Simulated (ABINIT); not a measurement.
# BaThO3 (Pm-3m): zone-centre phonons, part 2 of 2

Which modes does BaThO3 (Pm-3m) have at the zone centre?

ABINIT 10.8.3; DFT LDA, scalar-relativistic, plane waves, PseudoDojo stringent norm-conserving pseudopotentials.

So far. Step 5 (Linear response at Γ): The acoustic modes at Γ come out as far as 4.5 cm⁻¹ from zero, where they should vanish, a small numerical error; the Born charges miss their sum rule by 0.019 e, which is good. The lowest optical mode is imaginary, 137i cm⁻¹, an instability at this level and on this k mesh.

The database entry behind the starting cell is an old determination (1934), so it need not match the best structure at ambient conditions.

## 6. Zone-centre analysis

anaddb reads the merged derivatives, imposes the acoustic sum rule and charge neutrality, and adds the LO-TO term along chosen directions.

File anaddb.abi:

```
ddb_filepath "gamma_DDB"
output_file "anaddb.abo"
outdata_prefix "anaddb"
asr 1
chneut 1
enunit 2
eivec 1
nph1l 1
qph1l 0.0 0.0 0.0 1.0
dieflag 2
nph2l 3
qph2l 
    1.0 0.0 0.0 0.0
    0.0 0.0 1.0 0.0
    1.0 1.0 1.0 0.0
```

File mrgddb.in:

```
gamma_DDB
merged
2
dfpt_gammao_DS2_DDB
gso_DDB
```

Launch:

```
> mrgddb < mrgddb.in > mrgddb.log
> OMP_NUM_THREADS=1 anaddb anaddb.abi > anaddb.log
```

anaddb.abo, the main output file:

```text
[banners, grids, parts of the stress and lines that vanish by symmetry left out]
-outvars_anaddb: echo values of input variables ----------------------

 Flags :
[...]
Dielectric Tensor and Effective Charges
[...]
Effective charge tensors after
[...]
Phonon wavevector (reduced coordinates) :  0.00000  0.00000  0.00000
 Phonon energies in Hartree :
[...]
Phonon energies in meV     :
- -1.696170E+01 -1.696170E+01 -1.696170E+01 -1.501450E+01 -1.501450E+01
- -1.501450E+01  0.000000E+00  0.000000E+00  0.000000E+00  1.499606E+01
-  1.499606E+01  1.499606E+01  6.506336E+01  6.506336E+01  6.506336E+01
 Phonon frequencies in cm-1    :
- -1.368053E+02 -1.368053E+02 -1.368053E+02 -1.211001E+02 -1.211001E+02
- -1.211001E+02  0.000000E+00  0.000000E+00  0.000000E+00  1.209514E+02
-  1.209514E+02  1.209514E+02  5.247714E+02  5.247714E+02  5.247714E+02
 Phonon frequencies in Thz     :
- -4.101321E+00 -4.101321E+00 -4.101321E+00 -3.630489E+00 -3.630489E+00
- -3.630489E+00  0.000000E+00  0.000000E+00  0.000000E+00  3.626032E+00
-  3.626032E+00  3.626032E+00  1.573225E+01  1.573225E+01  1.573225E+01
 Phonon energies in Kelvin  :
- -1.968324E+02 -1.968324E+02 -1.968324E+02 -1.742360E+02 -1.742360E+02
- -1.742360E+02  0.000000E+00  0.000000E+00  0.000000E+00  1.740221E+02
-  1.740221E+02  1.740221E+02  7.550289E+02  7.550289E+02  7.550289E+02
[...]
-  1  0.00000000E+00  0.00000000E+00 -1.01579686E-03
-     0.00000000E+00  0.00000000E+00  0.00000000E+00
-  2  0.00000000E+00  0.00000000E+00  8.58392480E-05
-     0.00000000E+00  0.00000000E+00  0.00000000E+00
-  3  0.00000000E+00  0.00000000E+00  3.77176291E-04
-     0.00000000E+00  0.00000000E+00  0.00000000E+00
-  4  0.00000000E+00  0.00000000E+00  3.54836771E-03
-     0.00000000E+00  0.00000000E+00  0.00000000E+00
-  5  0.00000000E+00  0.00000000E+00  3.54836771E-03
-     0.00000000E+00  0.00000000E+00  0.00000000E+00
[...]
-  1  0.00000000E+00 -1.01579686E-03  0.00000000E+00
-     0.00000000E+00  0.00000000E+00  0.00000000E+00
-  2  0.00000000E+00  8.58392479E-05  0.00000000E+00
-     0.00000000E+00  0.00000000E+00  0.00000000E+00
-  3 -1.27440016E-07  3.54836771E-03  0.00000000E+00
-     0.00000000E+00  0.00000000E+00  0.00000000E+00
-  4  0.00000000E+00  3.54836771E-03  0.00000000E+00
-     0.00000000E+00  0.00000000E+00  0.00000000E+00
-  5 -1.27440016E-07  3.77176291E-04  0.00000000E+00
-     0.00000000E+00  0.00000000E+00  0.00000000E+00
[...]
-  1  1.01579686E-03  0.00000000E+00  0.00000000E+00
-     0.00000000E+00  0.00000000E+00  0.00000000E+00
-  2 -8.58392479E-05  0.00000000E+00  0.00000000E+00
-     0.00000000E+00  0.00000000E+00  0.00000000E+00
-  3 -3.54836771E-03 -1.27440009E-07  0.00000000E+00
-     0.00000000E+00  0.00000000E+00  0.00000000E+00
-  4 -3.77176291E-04 -1.27440009E-07  0.00000000E+00
-     0.00000000E+00  0.00000000E+00  0.00000000E+00
[...]
Phonon at Gamma, with non-analyticity in the
[...]
Phonon energies in Hartree :
[...]
Phonon energies in meV     :
- -1.696170E+01 -1.696170E+01 -1.501450E+01 -1.501450E+01 -1.501450E+01
-  0.000000E+00  0.000000E+00  0.000000E+00  1.003998E+01  1.499606E+01
[...]
Phonon frequencies in cm-1    :
[...]
Phonon frequencies in Thz     :
[...]
Phonon energies in Kelvin  :
[...]
-  0.000000E+00  0.000000E+00  0.000000E+00  1.165091E+02  1.740221E+02
-  1.740221E+02  2.256889E+02  7.550289E+02  7.550289E+02  9.820447E+02
[...]
-  5  0.00000000E+00  0.00000000E+00  4.14050299E-03
-     0.00000000E+00  0.00000000E+00  0.00000000E+00
[...]
-  1  0.00000000E+00  0.00000000E+00  0.00000000E+00
-     0.00000000E+00  0.00000000E+00  0.00000000E+00
-  2  0.00000000E+00  0.00000000E+00  0.00000000E+00
-     0.00000000E+00  0.00000000E+00  0.00000000E+00
-  3  0.00000000E+00 -4.14050299E-03  0.00000000E+00
-     0.00000000E+00  0.00000000E+00  0.00000000E+00
-  4  0.00000000E+00  4.14050299E-03  0.00000000E+00
-     0.00000000E+00  0.00000000E+00  0.00000000E+00
-  5  0.00000000E+00  0.00000000E+00  0.00000000E+00
-     0.00000000E+00  0.00000000E+00  0.00000000E+00
[...]
Phonon at Gamma, with non-analyticity in the
[...]
Phonon energies in Hartree :
[...]
Phonon energies in meV     :
- -1.696170E+01 -1.696170E+01 -1.501450E+01 -1.501450E+01 -1.501450E+01
-  0.000000E+00  0.000000E+00  0.000000E+00  1.003998E+01  1.499606E+01
-  1.499606E+01  1.944836E+01  6.506336E+01  6.506336E+01  8.462606E+01
 Phonon frequencies in cm-1    :
- -1.368053E+02 -1.368053E+02 -1.211001E+02 -1.211001E+02 -1.211001E+02
[...]
Phonon frequencies in Thz     :
[...]
Phonon energies in Kelvin  :
[...]
Phonon at Gamma, with non-analyticity in the
[...]
Phonon energies in Hartree :
[...]
Phonon energies in meV     :
[...]
Phonon frequencies in cm-1    :
[...]
Phonon frequencies in Thz     :
[...]
Phonon energies in Kelvin  :
[...]
-  0.000000E+00  0.000000E+00  0.000000E+00  1.165091E+02  1.740221E+02
-  1.740221E+02  2.256889E+02  7.550289E+02  7.550289E+02  9.820447E+02
[...]
-  4 -4.57793069E-03 -1.48365318E-04 -7.71736239E-05
-     0.00000000E+00  0.00000000E+00  0.00000000E+00
-  5  2.25538942E-04  3.01148058E-03 -7.71736239E-05
-     0.00000000E+00  0.00000000E+00  0.00000000E+00
[...]
;  5 -3.54563546E-04 -3.22962154E-03 -3.54563546E-04
;     0.00000000E+00  0.00000000E+00  0.00000000E+00
-
```

The job ended after 0.52 s (1 thread of Arm Neoverse V1, shared host).

This step gave:

- highest mode moved by the LO-TO term: 682.6 cm⁻¹

No LO-TO term; unit eigenvectors of the mass-weighted matrix, from anaddb's displacements. The modes at Γ (shares of kinetic energy by element, %) (negative means imaginary):

| mode | frequency (cm⁻¹) | symmetry | Ba % | Th % | O % |
| --- | --- | --- | --- | --- | --- |
| 1 | -136.8 | T1u | 26 | 0 | 74 |
| 2 | -136.8 | T1u | 26 | 0 | 74 |
| 3 | -136.8 | T1u | 26 | 0 | 74 |
| 4 | -121.1 | T2u | 0 | 0 | 100 |
| 5 | -121.1 | T2u | 0 | 0 | 100 |
| 6 | -121.1 | T2u | 0 | 0 | 100 |
| 7 | 0.0 | acoustic | 33 | 56 | 12 |
| 8 | 0.0 | acoustic | 33 | 56 | 12 |
| 9 | 0.0 | acoustic | 33 | 56 | 12 |
| 10 | 121.0 | T1u | 41 | 39 | 19 |
| 11 | 121.0 | T1u | 41 | 39 | 19 |
| 12 | 121.0 | T1u | 41 | 39 | 19 |
| 13 | 524.8 | T1u | 0 | 5 | 95 |
| 14 | 524.8 | T1u | 0 | 5 | 95 |
| 15 | 524.8 | T1u | 0 | 5 | 95 |

Displacements in mode 1 (-136.8 cm⁻¹), the largest set to 1:
```
Ba1  0.00  0.00 -0.29
Th2  0.00  0.00  0.02
O3   0.00  0.00  0.11
O4   0.00  0.00  1.00
O5   0.00  0.00  1.00
```

Displacements in mode 13 (524.8 cm⁻¹), the largest set to 1:
```
Ba1  0.00  0.00  0.01
Th2  0.00  0.00  0.06
O3   0.00  0.00 -1.00
O4   0.00  0.00  0.05
O5   0.00  0.00  0.05
```

With imaginary modes the relaxed-ion tensors have no meaning and are not tabulated.

The rule moves no optical mode by more than 0.1 cm⁻¹.

## 7. Sum rules set otherwise (asr 0)

Without the rule the raw error of the acoustic modes shows.

Edit anaddb.abi of step 6 so:

```diff
@@ -3,4 +3,4 @@
 outdata_prefix "anaddb"
-asr 1
-chneut 1
+asr 0
+chneut 0
 enunit 2
```

mrgddb.in is that of step 6.

anaddb.abo, the main output file:

```text
[banners, grids, parts of the stress and lines that vanish by symmetry left out]
-outvars_anaddb: echo values of input variables ----------------------

 Flags :
[...]
Dielectric Tensor and Effective Charges
[...]
Effective charge tensors after
[...]
Phonon wavevector (reduced coordinates) :  0.00000  0.00000  0.00000
 Phonon energies in Hartree :
[...]
Phonon energies in meV     :
- -1.695739E+01 -1.695739E+01 -1.695739E+01 -1.500804E+01 -1.500804E+01
- -1.500804E+01  5.630944E-01  5.630944E-01  5.630944E-01  1.500412E+01
-  1.500412E+01  1.500412E+01  6.506707E+01  6.506707E+01  6.506707E+01
 Phonon frequencies in cm-1    :
- -1.367706E+02 -1.367706E+02 -1.367706E+02 -1.210480E+02 -1.210480E+02
- -1.210480E+02  4.541663E+00  4.541663E+00  4.541663E+00  1.210164E+02
-  1.210164E+02  1.210164E+02  5.248013E+02  5.248013E+02  5.248013E+02
 Phonon frequencies in Thz     :
- -4.100280E+00 -4.100280E+00 -4.100280E+00 -3.628927E+00 -3.628927E+00
- -3.628927E+00  1.361556E-01  1.361556E-01  1.361556E-01  3.627980E+00
-  3.627980E+00  3.627980E+00  1.573315E+01  1.573315E+01  1.573315E+01
 Phonon energies in Kelvin  :
- -1.967824E+02 -1.967824E+02 -1.967824E+02 -1.741610E+02 -1.741610E+02
- -1.741610E+02  6.534439E+00  6.534439E+00  6.534439E+00  1.741156E+02
-  1.741156E+02  1.741156E+02  7.550720E+02  7.550720E+02  7.550720E+02
[...]
-  1  0.00000000E+00  0.00000000E+00  1.01621511E-03
-     0.00000000E+00  0.00000000E+00  0.00000000E+00
-  2  0.00000000E+00  0.00000000E+00 -8.56426811E-05
-     0.00000000E+00  0.00000000E+00  0.00000000E+00
-  3  0.00000000E+00  0.00000000E+00 -3.76926094E-04
-     0.00000000E+00  0.00000000E+00  0.00000000E+00
-  4  0.00000000E+00  0.00000000E+00 -3.54790146E-03
-     0.00000000E+00  0.00000000E+00  0.00000000E+00
-  5  0.00000000E+00  0.00000000E+00 -3.54790146E-03
-     0.00000000E+00  0.00000000E+00  0.00000000E+00
[...]
-  1  0.00000000E+00 -1.01621511E-03  0.00000000E+00
-     0.00000000E+00  0.00000000E+00  0.00000000E+00
-  2  0.00000000E+00  8.56426811E-05  0.00000000E+00
-     0.00000000E+00  0.00000000E+00  0.00000000E+00
-  3  0.00000000E+00  3.54790146E-03  0.00000000E+00
-     0.00000000E+00  0.00000000E+00  0.00000000E+00
-  4  0.00000000E+00  3.54790146E-03  0.00000000E+00
-     0.00000000E+00  0.00000000E+00  0.00000000E+00
-  5  0.00000000E+00  3.76926094E-04  0.00000000E+00
-     0.00000000E+00  0.00000000E+00  0.00000000E+00
[...]
-  1  1.01621511E-03  0.00000000E+00  0.00000000E+00
-     0.00000000E+00  0.00000000E+00  0.00000000E+00
-  2 -8.56426811E-05  0.00000000E+00  0.00000000E+00
-     0.00000000E+00  0.00000000E+00  0.00000000E+00
-  3 -3.54790146E-03  0.00000000E+00  0.00000000E+00
-     0.00000000E+00  0.00000000E+00  0.00000000E+00
-  4 -3.76926094E-04  0.00000000E+00  0.00000000E+00
-     0.00000000E+00  0.00000000E+00  0.00000000E+00
[...]
Phonon at Gamma, with non-analyticity in the
[...]
Phonon energies in Hartree :
[...]
Phonon energies in meV     :
- -1.695739E+01 -1.695739E+01 -1.500804E+01 -1.500804E+01 -1.500804E+01
-  5.625069E-01  5.630944E-01  5.630944E-01  1.003151E+01  1.500412E+01
[...]
Phonon frequencies in cm-1    :
[...]
Phonon frequencies in Thz     :
[...]
Phonon energies in Kelvin  :
[...]
-  6.527622E+00  6.534439E+00  6.534439E+00  1.164108E+02  1.741156E+02
-  1.741156E+02  2.254162E+02  7.550720E+02  7.550720E+02  9.817323E+02
[...]
-  5  0.00000000E+00  0.00000000E+00  4.14050299E-03
-     0.00000000E+00  0.00000000E+00  0.00000000E+00
[...]
-  1  0.00000000E+00  0.00000000E+00  0.00000000E+00
-     0.00000000E+00  0.00000000E+00  0.00000000E+00
-  2  0.00000000E+00  0.00000000E+00  0.00000000E+00
-     0.00000000E+00  0.00000000E+00  0.00000000E+00
-  3  0.00000000E+00  4.14050299E-03  0.00000000E+00
-     0.00000000E+00  0.00000000E+00  0.00000000E+00
-  4  0.00000000E+00 -4.14050299E-03  0.00000000E+00
-     0.00000000E+00  0.00000000E+00  0.00000000E+00
-  5  0.00000000E+00  0.00000000E+00  0.00000000E+00
-     0.00000000E+00  0.00000000E+00  0.00000000E+00
[...]
Phonon at Gamma, with non-analyticity in the
[...]
Phonon energies in Hartree :
[...]
Phonon energies in meV     :
- -1.695739E+01 -1.695739E+01 -1.500804E+01 -1.500804E+01 -1.500804E+01
-  5.625069E-01  5.630944E-01  5.630944E-01  1.003151E+01  1.500412E+01
-  1.500412E+01  1.942486E+01  6.506707E+01  6.506707E+01  8.459915E+01
 Phonon frequencies in cm-1    :
- -1.367706E+02 -1.367706E+02 -1.210480E+02 -1.210480E+02 -1.210480E+02
[...]
Phonon frequencies in Thz     :
[...]
Phonon energies in Kelvin  :
[...]
Phonon at Gamma, with non-analyticity in the
[...]
Phonon energies in Hartree :
[...]
Phonon energies in meV     :
[...]
Phonon frequencies in cm-1    :
[...]
Phonon frequencies in Thz     :
[...]
Phonon energies in Kelvin  :
[...]
-  6.527622E+00  6.534439E+00  6.534439E+00  1.164108E+02  1.741156E+02
-  1.741156E+02  2.254162E+02  7.550720E+02  7.550720E+02  9.817323E+02
[...]
-  4 -4.57811686E-03 -1.48316303E-04 -7.72166269E-05
-     0.00000000E+00  0.00000000E+00  0.00000000E+00
-  5  2.25532930E-04  3.01068836E-03 -7.72166269E-05
-     0.00000000E+00  0.00000000E+00  0.00000000E+00
[...]
;  5 -3.53271985E-04 -3.22973881E-03 -3.53271985E-04
;     0.00000000E+00  0.00000000E+00  0.00000000E+00
-
```

The job ended after 0.51 s (1 thread).

Zone-centre frequencies as printed; negative means imaginary. Modes:

| mode | frequency (cm⁻¹) |
| --- | --- |
| 1 | -136.8 |
| 2 | -136.8 |
| 3 | -136.8 |
| 4 | -121 |
| 5 | -121 |
| 6 | -121 |
| 7 | 4.54 |
| 8 | 4.54 |
| 9 | 4.54 |
| 10 | 121 |
| 11 | 121 |
| 12 | 121 |
| 13 | 524.8 |
| 14 | 524.8 |
| 15 | 524.8 |

With imaginary modes the relaxed-ion tensors have no meaning and are not tabulated.

## 8. What came out

```json
{"volume per atom": "18.0 Å³", "highest optical zone-centre mode (no LO-TO term)": "524.8 cm⁻¹", "lowest optical zone-centre mode": "-136.8 cm⁻¹", "highest mode moved by the LO-TO term": "682.6 cm⁻¹", "mean high-frequency dielectric constant": "4.38", "largest Born charge in size (third of the trace)": "5.05 e", "imaginary optical modes at the zone centre (no q mesh in this session)": "yes"}
```

**Reading.** At the LDA level the optical modes of BaThO3 (Pm-3m) at the zone centre (no LO-TO term) run from 137i to 525 cm⁻¹, so the structure is a saddle point, with 6 modes beyond 10i cm⁻¹ there. The base run is for a cell under -8.3 GPa. Along the directions run, the highest mode that the macroscopic field moves lies at 683 cm⁻¹. These are harmonic frequencies at zero temperature: anharmonic shifts and linewidths and thermal expansion are left out. Spin-orbit coupling is left out, which can matter for the heavy elements here. The published file for Ba has no f projectors, which tends to make oxide cells too large.

[Host names and launcher messages were left out of these logs when they were recorded.]

[Logs are printed without paths, hosts, clocks, repeated set-up lines and the standing remarks that a program may print on its own settings, such as how far it seeks lower states.]

[Hosts, paths, dates, database ids (printed as entryN), source tags and the programs' standing remarks are cut or masked in the printed files.]
